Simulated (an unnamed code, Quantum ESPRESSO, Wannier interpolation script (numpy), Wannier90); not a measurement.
# Berry curvature and Hall response of VAu4, part 2 of 4

How large a transverse current does the Berry curvature of VAu4 drive, and how does it follow the filling?

Quantum ESPRESSO and Wannier90; PBE, plane waves, spinors with spin–orbit coupling; Wannier interpolation.

So far. Step 2 (The state with spin–orbit coupling): The run ends ferromagnetic, in the typed pattern.

**7. Check of the interpolation**

Level of this step: PBE plane-wave DFT on spinors with spin-orbit coupling, PseudoDojo norm-conserving fully relativistic potentials; Wannier interpolation (Wannier90).

Before any sum the model is held against the path.

w.win reads:

```
(the same file with)
geninterp = true
```

On the command line:

```bash
OMP_NUM_THREADS=1 postw90.x w > geninterp.out
```

What it wrote:

```text
[excerpt: banners, tables of k-points and intermediate centres left out]
                                    SYSTEM
                                    ------
                              Lattice Vectors (Ang)
                    a_1    -3.245525   3.245525   2.015028
                    a_2     3.245525  -3.245525   2.015028
                    a_3     3.245525   3.245525  -2.015028
                   Unit Cell Volume:      84.90066  (Ang^3)
                        Reciprocal-Space Vectors (Ang^-1)
                    b_1     0.000000   0.967977   1.559081
                    b_2     0.967977   0.000000   1.559081
                    b_3     0.967977   0.967977   0.000000
 *----------------------------------------------------------------------------*
 |   Site       Fractional Coordinate          Cartesian Coordinate (Ang)     |
 +----------------------------------------------------------------------------+
 | v    1   0.00000   0.00000   0.00000   |    0.00000   0.00000   0.00000    |
 | au   1   0.60342   0.20474   0.80816   |    1.32900   3.91681   0.00000    |
 | au   2   0.39658   0.79526   0.19184   |    1.91652  -0.67128   2.01503    |
 | au   3   0.20474   0.39658   0.60133   |    2.57424   1.32900  -0.00000    |
 | au   4   0.79526   0.60342   0.39867   |    0.67128   1.91652   2.01503    |
 *----------------------------------------------------------------------------*
 *-------------------------------- POSTW90 -----------------------------------*
 |  Number of Wannier Functions               :                90             |
 |  Number of electrons per state             :                 1             |
 |  Scissor shift applied to conduction bands :             0.000             |
 |  Number of valence bands                   :       not defined             |
[... cut ...]
 *----------------------------------------------------------------------------*
 *----------------------------------------------------------------------------*
 *------------------------Generic Band Interpolation--------------------------*
 |  Compute Properties at given k-points      :                 T             |
 |  Calculate band gradients                  :                 F             |
 |  Write data into a single file             :                 T             |
 *----------------------------------------------------------------------------*
 *---------------------------------- K-MESH ----------------------------------*
 +----------------------------------------------------------------------------+
 |                    Distance to Nearest-Neighbour Shells                    |
 |                    ------------------------------------                    |
 |          Shell             Distance (Ang^-1)          Multiplicity         |
 |          -----             -----------------          ------------         |
 +----------------------------------------------------------------------------+
 | The b-vectors are chosen automatically                                     |
 | The following shells are used:                       1,  2                 |
 +----------------------------------------------------------------------------+
 |                        Shell   # Nearest-Neighbours                        |
 |                        -----   --------------------                        |
 |                          1               4                                 |
 |                          2               8                                 |
 +----------------------------------------------------------------------------+
 | Completeness relation is fully satisfied [Eq. (B1), PRB 56, 12847 (1997)]  |
 +----------------------------------------------------------------------------+
 |                  b_k Vectors (Ang^-1) and Weights (Ang^2)                  |
 |                  ----------------------------------------                  |
 |            No.         b_k(x)      b_k(y)      b_k(z)        w_b           |
 |            ---        --------------------------------     --------        |
 +----------------------------------------------------------------------------+
 |                           b_k Directions (Ang^-1)                          |
 |                           -----------------------                          |
 |            No.           x           y           z                         |
 |            ---        --------------------------------                     |
 +----------------------------------------------------------------------------+
 Reading restart information from file w.chk :
 written on   at 20:51:30 ... done
 *---------------------------------------------------------------------------*
 |                      Generic Band Interpolation routines                  |
 *---------------------------------------------------------------------------*
 |                                All done.                                  |
 *---------------------------------------------------------------------------*
 *===========================================================================*
 *===========================================================================*
 All done: postw90 exiting
[key lines of the parts left out:]
|  Fermi energy (eV)                         :             0.000             |
```

Wannier model against the run's bands. The electronic bands at the labelled points (eV, zero at the Fermi level; # counts the bands kept):

| point | #38 | #39 | #40 | #41 | #42 | #43 | #44 | #45 |
| --- | --- | --- | --- | --- | --- | --- | --- | --- |
| Γ | -0.54 | 0.06 | 0.09 | 0.61 | 1.39 | 1.39 | 1.55 | 1.65 |
| halfway | -0.54 | -0.13 | 0.03 | 0.20 | 0.27 | 1.19 | 1.31 | 1.58 |
| X | -0.45 | -0.17 | 0.20 | 0.35 | 0.73 | 0.76 | 0.82 | 0.96 |
| halfway | -1.17 | -0.74 | -0.22 | -0.14 | -0.08 | 0.32 | 0.38 | 0.89 |
| M | -1.74 | -1.65 | -1.65 | -0.02 | 0.20 | 0.29 | 0.32 | 0.46 |
| halfway | -1.25 | -0.49 | -0.13 | -0.10 | 0.24 | 0.66 | 0.91 | 1.09 |
| Γ | -0.54 | 0.06 | 0.09 | 0.61 | 1.39 | 1.39 | 1.55 | 1.65 |
| halfway | -0.59 | -0.38 | -0.34 | -0.17 | -0.12 | 0.98 | 1.22 | 2.29 |
| Z | -1.61 | -1.39 | -1.37 | -0.45 | -0.28 | 0.01 | 0.12 | 0.46 |
| halfway | -1.11 | -1.01 | -0.93 | -0.39 | -0.25 | 0.10 | 0.33 | 1.08 |
| Z0 | -1.61 | -1.39 | -1.37 | -0.45 | -0.28 | 0.01 | 0.12 | 0.46 |

The same for DFT:

| point | #38 | #39 | #40 | #41 | #42 | #43 | #44 | #45 |
| --- | --- | --- | --- | --- | --- | --- | --- | --- |
| Γ | -0.54 | 0.06 | 0.09 | 0.61 | 1.39 | 1.39 | 1.55 | 1.65 |
| X | -0.45 | -0.17 | 0.20 | 0.35 | 0.73 | 0.76 | 0.82 | 0.96 |
| M | -1.74 | -1.65 | -1.65 | -0.02 | 0.20 | 0.29 | 0.32 | 0.46 |
| Γ | -0.54 | 0.06 | 0.09 | 0.61 | 1.39 | 1.39 | 1.55 | 1.65 |
| Z | -1.62 | -1.40 | -1.38 | -0.44 | -0.28 | 0.01 | 0.11 | 0.45 |
| Z0 | -1.62 | -1.40 | -1.38 | -0.44 | -0.28 | 0.01 | 0.11 | 0.45 |

Numbers from this step:

* miss along the path near the Fermi energy, r.m.s.: 0.0059 eV
* miss along the path near the Fermi energy, largest: 0.0427 eV

**8. Hall conductivity by postw90**

postw90 sums the same curvature point by point at zero temperature, here on a coarse mesh as a check of size and sign.

w.win reads:

```
(the same file with)
berry = true
berry_task = ahc
berry_kmesh = 12 12 12
berry_curv_adpt_kmesh = 3
berry_curv_adpt_kmesh_thresh = 50
fermi_energy_min = 18.4944
fermi_energy_max = 20.4944
fermi_energy_step = 0.1
```

On the command line:

```bash
OMP_NUM_THREADS=1 mpirun -n 8 postw90.x w > ahc.out
```

What it wrote:

```text
[excerpt: banners, tables of k-points and intermediate centres left out]
                                    SYSTEM
                                    ------
                              Lattice Vectors (Ang)
                    a_1    -3.245525   3.245525   2.015028
                    a_2     3.245525  -3.245525   2.015028
                    a_3     3.245525   3.245525  -2.015028
                   Unit Cell Volume:      84.90066  (Ang^3)
                        Reciprocal-Space Vectors (Ang^-1)
                    b_1     0.000000   0.967977   1.559081
                    b_2     0.967977   0.000000   1.559081
                    b_3     0.967977   0.967977   0.000000
 *----------------------------------------------------------------------------*
 |   Site       Fractional Coordinate          Cartesian Coordinate (Ang)     |
 +----------------------------------------------------------------------------+
 | v    1   0.00000   0.00000   0.00000   |    0.00000   0.00000   0.00000    |
 | au   1   0.60342   0.20474   0.80816   |    1.32900   3.91681   0.00000    |
 | au   2   0.39658   0.79526   0.19184   |    1.91652  -0.67128   2.01503    |
 | au   3   0.20474   0.39658   0.60133   |    2.57424   1.32900  -0.00000    |
 | au   4   0.79526   0.60342   0.39867   |    0.67128   1.91652   2.01503    |
 *----------------------------------------------------------------------------*
 *-------------------------------- POSTW90 -----------------------------------*
 |  Number of Wannier Functions               :                90             |
 |  Number of electrons per state             :                 1             |
 |  Scissor shift applied to conduction bands :             0.000             |
 |  Number of valence bands                   :       not defined             |
[... cut ...]
 ==========  -503.5421  -395.5061   -14.9712
 Fermi energy (ev):   19.4944
  Points triggering refinement:   55( 3.18%)
 AHC (S/cm)       x          y          z
 ==========  -614.9281   -91.2064     1.5981
 Fermi energy (ev):   19.5944
  Points triggering refinement:  105( 6.08%)
 AHC (S/cm)       x          y          z
 ========== -1261.0798  -365.9494   -39.4056
 Fermi energy (ev):   19.6944
  Points triggering refinement:   79( 4.57%)
 AHC (S/cm)       x          y          z
 ==========  -616.9072  -247.4762   -23.1176
 Fermi energy (ev):   19.7944
  Points triggering refinement:   90( 5.21%)
 AHC (S/cm)       x          y          z
 ==========  -133.5906    76.0993     5.0124
 Fermi energy (ev):   19.8944
  Points triggering refinement:   36( 2.08%)
 AHC (S/cm)       x          y          z
 ==========  -293.2876   -42.8620    -0.6068
 Fermi energy (ev):   19.9944
  Points triggering refinement:   24( 1.39%)
 AHC (S/cm)       x          y          z
 ==========  -226.6678   110.3928     8.1466
 Fermi energy (ev):   20.0944
  Points triggering refinement:   30( 1.74%)
 AHC (S/cm)       x          y          z
 ==========   -13.1940   -21.8360     6.5589
 Fermi energy (ev):   20.1944
  Points triggering refinement:   16( 0.93%)
 AHC (S/cm)       x          y          z
 ==========    39.6530   -56.6916     1.6066
 Fermi energy (ev):   20.2944
  Points triggering refinement:   16( 0.93%)
 AHC (S/cm)       x          y          z
 ==========    37.7036   -80.5281    -2.7571
 Fermi energy (ev):   20.3944
  Points triggering refinement:   28( 1.62%)
 AHC (S/cm)       x          y          z
 ==========    12.4167   -70.7902    -6.7450
 Fermi energy (ev):   20.4944
  Points triggering refinement:   64( 3.70%)
 AHC (S/cm)       x          y          z
 ==========   215.4017  -198.4096   -18.6584
 *===========================================================================*
 *===========================================================================*
 All done: postw90 exiting
```

T = 0 K, mesh [12, 12, 12]. The anomalous Hall conductivity by shift of the Fermi energy, zero at the Fermi energy typed for the model:

| shift of the Fermi energy (eV) | yz (S/cm) | zx (S/cm) | xy (S/cm) |
| --- | --- | --- | --- |
| -1.000 | -0.5 | 138 | -7.8 |
| -0.900 | 71.4 | 3 | 0 |
| -0.800 | 130 | -95.6 | 1.3 |
| -0.700 | 63.2 | -29.7 | -6.2 |
| -0.600 | -54.8 | 143 | 4.3 |
| -0.500 | -70.3 | 346 | 6 |
| -0.400 | -368 | 244 | 18.9 |
| -0.300 | -435 | -434 | -14.7 |
| -0.200 | -126 | -74.3 | 3.3 |
| -0.100 | -504 | -396 | -15 |
| 0.000 | -615 | -91.2 | 1.6 |
| 0.100 | -1261 | -366 | -39.4 |
| 0.200 | -617 | -248 | -23.1 |
| 0.300 | -134 | 76.1 | 5 |
| 0.400 | -293 | -42.9 | -0.6 |
| 0.500 | -227 | 110 | 8.1 |
| 0.600 | -13.2 | -21.8 | 6.6 |
| 0.700 | 39.7 | -56.7 | 1.6 |
| 0.800 | 37.7 | -80.5 | -2.8 |
| 0.900 | 12.4 | -70.8 | -6.7 |
| 1.000 | 215 | -198 | -18.7 |

The scan is centred on the Fermi energy typed for the model. At zero temperature and on this coarse mesh it is a rough check: at zero shift it gives (-615, -91, 2) S/cm, and the dense sum at 300 K, made further on, gives (-727, -228, 0).

[end of part 2 of 4]

[Logs and program files are shortened in this print: banners, set-up blocks, solver, clock and traceback lines can be left out without a mark of their own.]

[Logs are printed without paths, hosts, clocks, repeated set-up lines and the standing remarks that a program may print on its own settings, such as how far it seeks lower states.]

[Hosts, paths, dates, database ids (printed as entryN), source tags and the programs' standing remarks are cut or masked in the printed files.]

[Where a cell is said to come from a database of computed structures, the database is the Materials Project.]

[Lattice constants of own cells that a recipe calls measured were typed without a cited source.]

[This study's Quantum ESPRESSO runs used version 7.5.]
